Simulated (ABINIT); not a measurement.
# A GW chain in ABINIT: CaF2 (Fluorite), part 3 of 3

How does a plane-wave GW calculation on CaF2 (Fluorite) run from the first input to the gap?

ABINIT 10.8.3; LDA and many-body steps on it, plane waves. Known limits of the many-body steps: not at the basis limit; coarse k mesh.

So far. Step 4 (Empty states on the mesh, 4×4×4 mesh, 32 bands): On this mesh the gap is 6.948 eV. Step 5 (Screening, 4×4×4 mesh, 28 bands, screening to 87.1 eV): Local fields lower ε∞ by 6 %. On a Γ-centred mesh this coarse the value itself is usually too large, while a short band sum pulls it down.

## 6. Self-energy, 4×4×4 mesh, 28 bands, screening to 87.1 eV

The self-energy is evaluated for the states that the input lists, and the levels follow from it, in one-shot runs by the linearised quasiparticle equation.

This step: G0W0 on LDA, plane waves, norm-conserving pseudopotentials.

Contents of run.abi:

```
acell 3*1.0 Angstrom
rprim 
  0.000000000000 2.731000000000 2.731000000000
  2.731000000000 0.000000000000 2.731000000000
  2.731000000000 2.731000000000 -0.000000000000
ntypat 2
znucl 20 9
natom 3
typat 1 2 2
xred 
  0.000000000000 0.000000000000 0.000000000000
  0.250000000000 0.250000000000 0.250000000000
  0.750000000000 0.750000000000 0.750000000000
pp_dirpath "pseudos"
pseudos "Ca.upf, F.upf"
ecut 36
ngkpt 4 4 4
nshiftk 1
shiftk 0 0 0
kptopt 1
chksymbreak 0
istwfk *1
occopt 1
irdwfk 1
optdriver 4
nband 28
gwcalctyp 0
ecutsigx 36
symsigma 1
nkptgw 2
kptgw 
  0.5000000000 0.5000000000 0.0000000000
  0.0000000000 0.0000000000 0.0000000000
bdgw 
  10 14
  10 15
ecuteps 3.2
irdscr 1
ppmodel 1
indata_prefix "in"
outdata_prefix "out"
tmpdata_prefix "tmp"
```

Started as:

```
OMP_NUM_THREADS=1 mpirun -n 4 abinit run.abi > log
```

Numbers of over 12 decimals in the logs are rounded to 6 here.

What it wrote:

```text
.Version 10.8.3 of ABINIT. v10.8.2 released Aug 2026.

 Symmetries : space group Fm -3 m (#225); Bravais cF (face-center cubic)
[... echo of the input left out ...]
== DATASET  1 ==================================================================
-   mpi_nproc: 4, omp_nthreads: 1 (-1 if OMP is not activated)

--- !DatasetInfo
iteration_state: {dtset: 1, }
dimensions: {natom: 3, nkpt: 8, mband: 28, nsppol: 1, nspinor: 1, nspden: 1, mpw: 2874, }
cutoff_energies: {ecut:  36.0, pawecutdg:  -1.0, }
electrons: {nelect:   2.40000000E+01, charge:   0.00000000E+00, occopt:   1.00000000E+00, tsmear:   1.00000000E-02, }

 SIGMA: Calculation of the GW corrections

 Based on a program developped by R.W. Godby, V. Olevano, G. Onida, and L. Reining.
 Incorporated in ABINIT by V. Olevano, G.-M. Rignanese, and M. Torrent.
.Using double precision arithmetic ; gwpc =  8

[... cell and pseudopotentials left out ...]
--------------------------------------------------------------------------------

 ==== K-mesh for the wavefunctions ====
 Number of points in the irreducible wedge :     8
[... list of points left out ...]
 Together with 48 symmetry operations and time-reversal symmetry
 yields    64 points in the full Brillouin Zone.

 ==== Q-mesh for screening function ====
 Number of points in the irreducible wedge :     8
[... list of points left out ...]
 Together with 48 symmetry operations and time-reversal symmetry
 yields    64 points in the full Brillouin Zone.

 vcoul_init : cutoff-mode = AUXILIARY_FUNCTION
 q-points for optical limit:   1
     1)      0.000010    0.000020    0.000030
 setmesh: FFT mesh size selected  =    40x   40x   40
          total number of points  =        64000

 Number of electrons calculated from density =   24.0000; Expected =   24.0000
 average of density, n =  0.087301
 r_s =    1.3984
 omega_plasma =   28.5013 [eV]

 === KS Band Gaps ===
  >>>> For spin  1
   Minimum direct gap =   7.2058 [eV], located at k-point      :   0.0000  0.0000  0.0000
   Fundamental gap    =   6.9483 [eV], Top of valence bands at :   0.5000  0.5000  0.0000
                                       Bottom of conduction at :   0.0000  0.0000  0.0000
 SIGMA fundamental parameters:
 PLASMON POLE MODEL  1
 number of plane-waves for SigmaX                 2741
 number of plane-waves for SigmaC and W             65
 number of plane-waves for wavefunctions          2741
 number of bands                                    28
 number of independent spin polarizations            1
 number of spinorial components                      1
 number of k-points in IBZ                           8
 number of q-points in IBZ                           8
 number of symmetry operations                      48
 number of k-points in BZ                           64
 number of q-points in BZ                           64
 number of frequencies for dSigma/dE                 9
 frequency step for dSigma/dE [eV]                0.25
 number of omega for Sigma on real axis              0
 max omega for Sigma on real axis  [eV]           0.00
 zcut for avoiding poles [eV]                     0.10

 EPSILON^-1 parameters (SCR file):
 dimension of the eps^-1 matrix on file             65
 dimension of the eps^-1 matrix used                65
 number of plane-waves for wavefunctions          2741
 number of bands                                    28
 number of q-points in IBZ                           8
 number of frequencies                               2
 number of real frequencies                          1
 number of imag frequencies                          1

 matrix elements of self-energy operator (all in [eV])

 Perturbative Calculation

--- !SelfEnergy_ee
iteration_state: {dtset: 1, }
kpoint     : [   0.500,    0.500,    0.000, ]
spin       : 1
KS_gap     :    7.900
QP_gap     :   13.127
Delta_QP_KS:    5.227
data: !SigmaeeData |
     Band     E0 <VxcDFT>   SigX SigC(E0)      Z dSigC/dE  Sig(E)    E-E0       E
       10   0.379 -22.250 -29.925   5.171   0.806  -0.240 -24.269  -2.019  -1.640
       11   0.379 -22.250 -29.925   5.171   0.806  -0.240 -24.269  -2.019  -1.640
       12   0.748 -22.832 -30.578   5.230   0.807  -0.239 -24.862  -2.030  -1.282
       13   8.648 -13.450  -7.309  -2.501   0.878  -0.138 -10.253   3.197  11.845
       14  10.204 -15.967  -8.353  -2.796   0.877  -0.140 -11.740   4.227  14.431

--- !SelfEnergy_ee
iteration_state: {dtset: 1, }
kpoint     : [   0.000,    0.000,    0.000, ]
spin       : 1
KS_gap     :    7.206
QP_gap     :   11.317
Delta_QP_KS:    4.111
data: !SigmaeeData |
     Band     E0 <VxcDFT>   SigX SigC(E0)      Z dSigC/dE  Sig(E)    E-E0       E
       10   0.490 -22.410 -30.152   5.185   0.807  -0.239 -24.474  -2.064  -1.573
       11   0.490 -22.410 -30.152   5.185   0.807  -0.239 -24.474  -2.064  -1.573
       12   0.490 -22.410 -30.152   5.185   0.807  -0.239 -24.474  -2.064  -1.573
       13   7.696 -10.137  -5.238  -2.605   0.892  -0.120  -8.089   2.047   9.744
       14   9.815 -14.791  -7.132  -2.909   0.878  -0.139 -10.621   4.171  13.985
       15   9.815 -14.791  -7.132  -2.909   0.878  -0.139 -10.621   4.171  13.985

== END DATASET(S) ==============================================================
================================================================================

 -outvars: echo values of variables after computation  --------
           etotal      0.0000000000E+00
            nband          28
             nkpt           8
          spgroup         225
 [... the other variables as echoed above ...]

 Calculation completed.
```

Elapsed: 2.4 s, on 4 MPI ranks of Arm Neoverse V2, shared host; peak memory 0.16 GiB; 9.3 s of CPU time.

Numbers from this step:

```
G0W0 gap on the points computed              : 11.03 eV
starting gap on the mesh                     : 6.948 eV
k of the valence top                         : 0.5, 0.5, 0
k of the conduction bottom                   : 0, 0, 0
Z at the valence top                         : 0.807
Z at the conduction bottom                   : 0.892
least direct G0W0 gap on the computed points : 11.32 eV
```

The gap on the mesh goes from 6.95 eV to 11.03 eV, a correction of +4.08 eV.

Limits: finite bands, cutoff and mesh; coarse k mesh. v1 is the top filled band, c1 the lowest empty one. Levels before and after the correction, in eV, zero at the valence-band top of each column:

|  | conduction bottom | valence top |
| --- | --- | --- |
| Kohn-Sham | 6.95 | 0.00 |
| G0W0 | 11.03 | 0.00 |

|  | level | energy (eV) |
| --- | --- | --- |
| Kohn-Sham | (0.5 0.5 0) v3-v2 | -0.369 |
| Kohn-Sham | (0.5 0.5 0) v1 | 0.000 |
| Kohn-Sham | (0.5 0.5 0) c1 | 7.900 |
| Kohn-Sham | (0.5 0.5 0) c2 | 9.456 |
| Kohn-Sham | Γ v3-v1 | -0.257 |
| Kohn-Sham | Γ c1 | 6.948 |
| Kohn-Sham | Γ c2-c3 | 9.067 |
| G0W0 | (0.5 0.5 0) v3-v2 | -0.358 |
| G0W0 | (0.5 0.5 0) v1 | 0.000 |
| G0W0 | (0.5 0.5 0) c1 | 13.127 |
| G0W0 | (0.5 0.5 0) c2 | 15.713 |
| G0W0 | Γ v3-v1 | -0.291 |
| G0W0 | Γ c1 | 11.026 |
| G0W0 | Γ c2-c3 | 15.267 |

## 7. Where the time went

Times are wall times on 4 MPI ranks of Arm Neoverse V2, shared host, good to a factor of about two.

| step | time | share | memory (GiB) |
| --- | --- | --- | --- |
| ground state | 7.3 s | 26 % | 0.3 |
| bands along the symmetry lines | 11 s | 39 % | 0.3 |
| empty states on the mesh | 4.1 s | 14 % | 0.27 |
| screening | 3.4 s | 12 % | 0.48 |
| self-energy | 2.4 s | 9 % | 0.16 |

## 8. Summary of results

| Property | Result |
| --- | --- |
| LDA gap | 6.95 eV, indirect |
| G0W0 gap on the mesh | 11.03 eV |
| GW settings | 4×4×4 mesh, 28 bands, screening to 87.1 eV, Godby-Needs plasmon pole |
| known limits | not at the basis limit; coarse k mesh |

What this shows: G0W0 moves the gap on the mesh from 6.95 eV to 11.03 eV (+4.08 eV), with Z of 0.81 and 0.89 at the edges. Local fields lower the RPA ε∞ on this mesh from 2.33 to 2.20; a Γ-centred mesh this coarse tends to raise both, most where the direct gap is narrow, while a short band sum lowers them. Only 2 of the mesh's irreducible points were corrected, so a valley elsewhere could overtake. Bands and cutoff are finite, so the gap is not at the basis limit. The miss can reach some tenths of an eV and take either sign; the mesh is an error of its own. In the G0W0 run levels were corrected at 2 k points alone, so a gap called «on the mesh» is the least over those, and an edge elsewhere would be missed. The 4×4×4 mesh is coarse for this cell, which bears on the long-range parts of exchange and screening.

[Paths, hosts, dates, memory and timing lines, banners, echoed tables and standing remarks are left out of the program output.]

[Logs are printed without paths, hosts, clocks, repeated set-up lines and the standing remarks that a program may print on its own settings, such as how far it seeks lower states.]

[Runs of the session that timed out or met a known fault of the program may be left out.]

[Hosts, paths, dates, database ids (printed as entryN), source tags and the programs' standing remarks are cut or masked in the printed files.]

[G0W0 gaps are taken among the corrected bands and points alone; a level outside them can change the order at an edge.]

[Where the unnamed code stands beside ABINIT at settings called matched, ABINIT's density can come from a denser mesh and the files from another edition; pairs whose starting gaps differed by over 0.03 eV were left out, so agreement reads better than it is.]
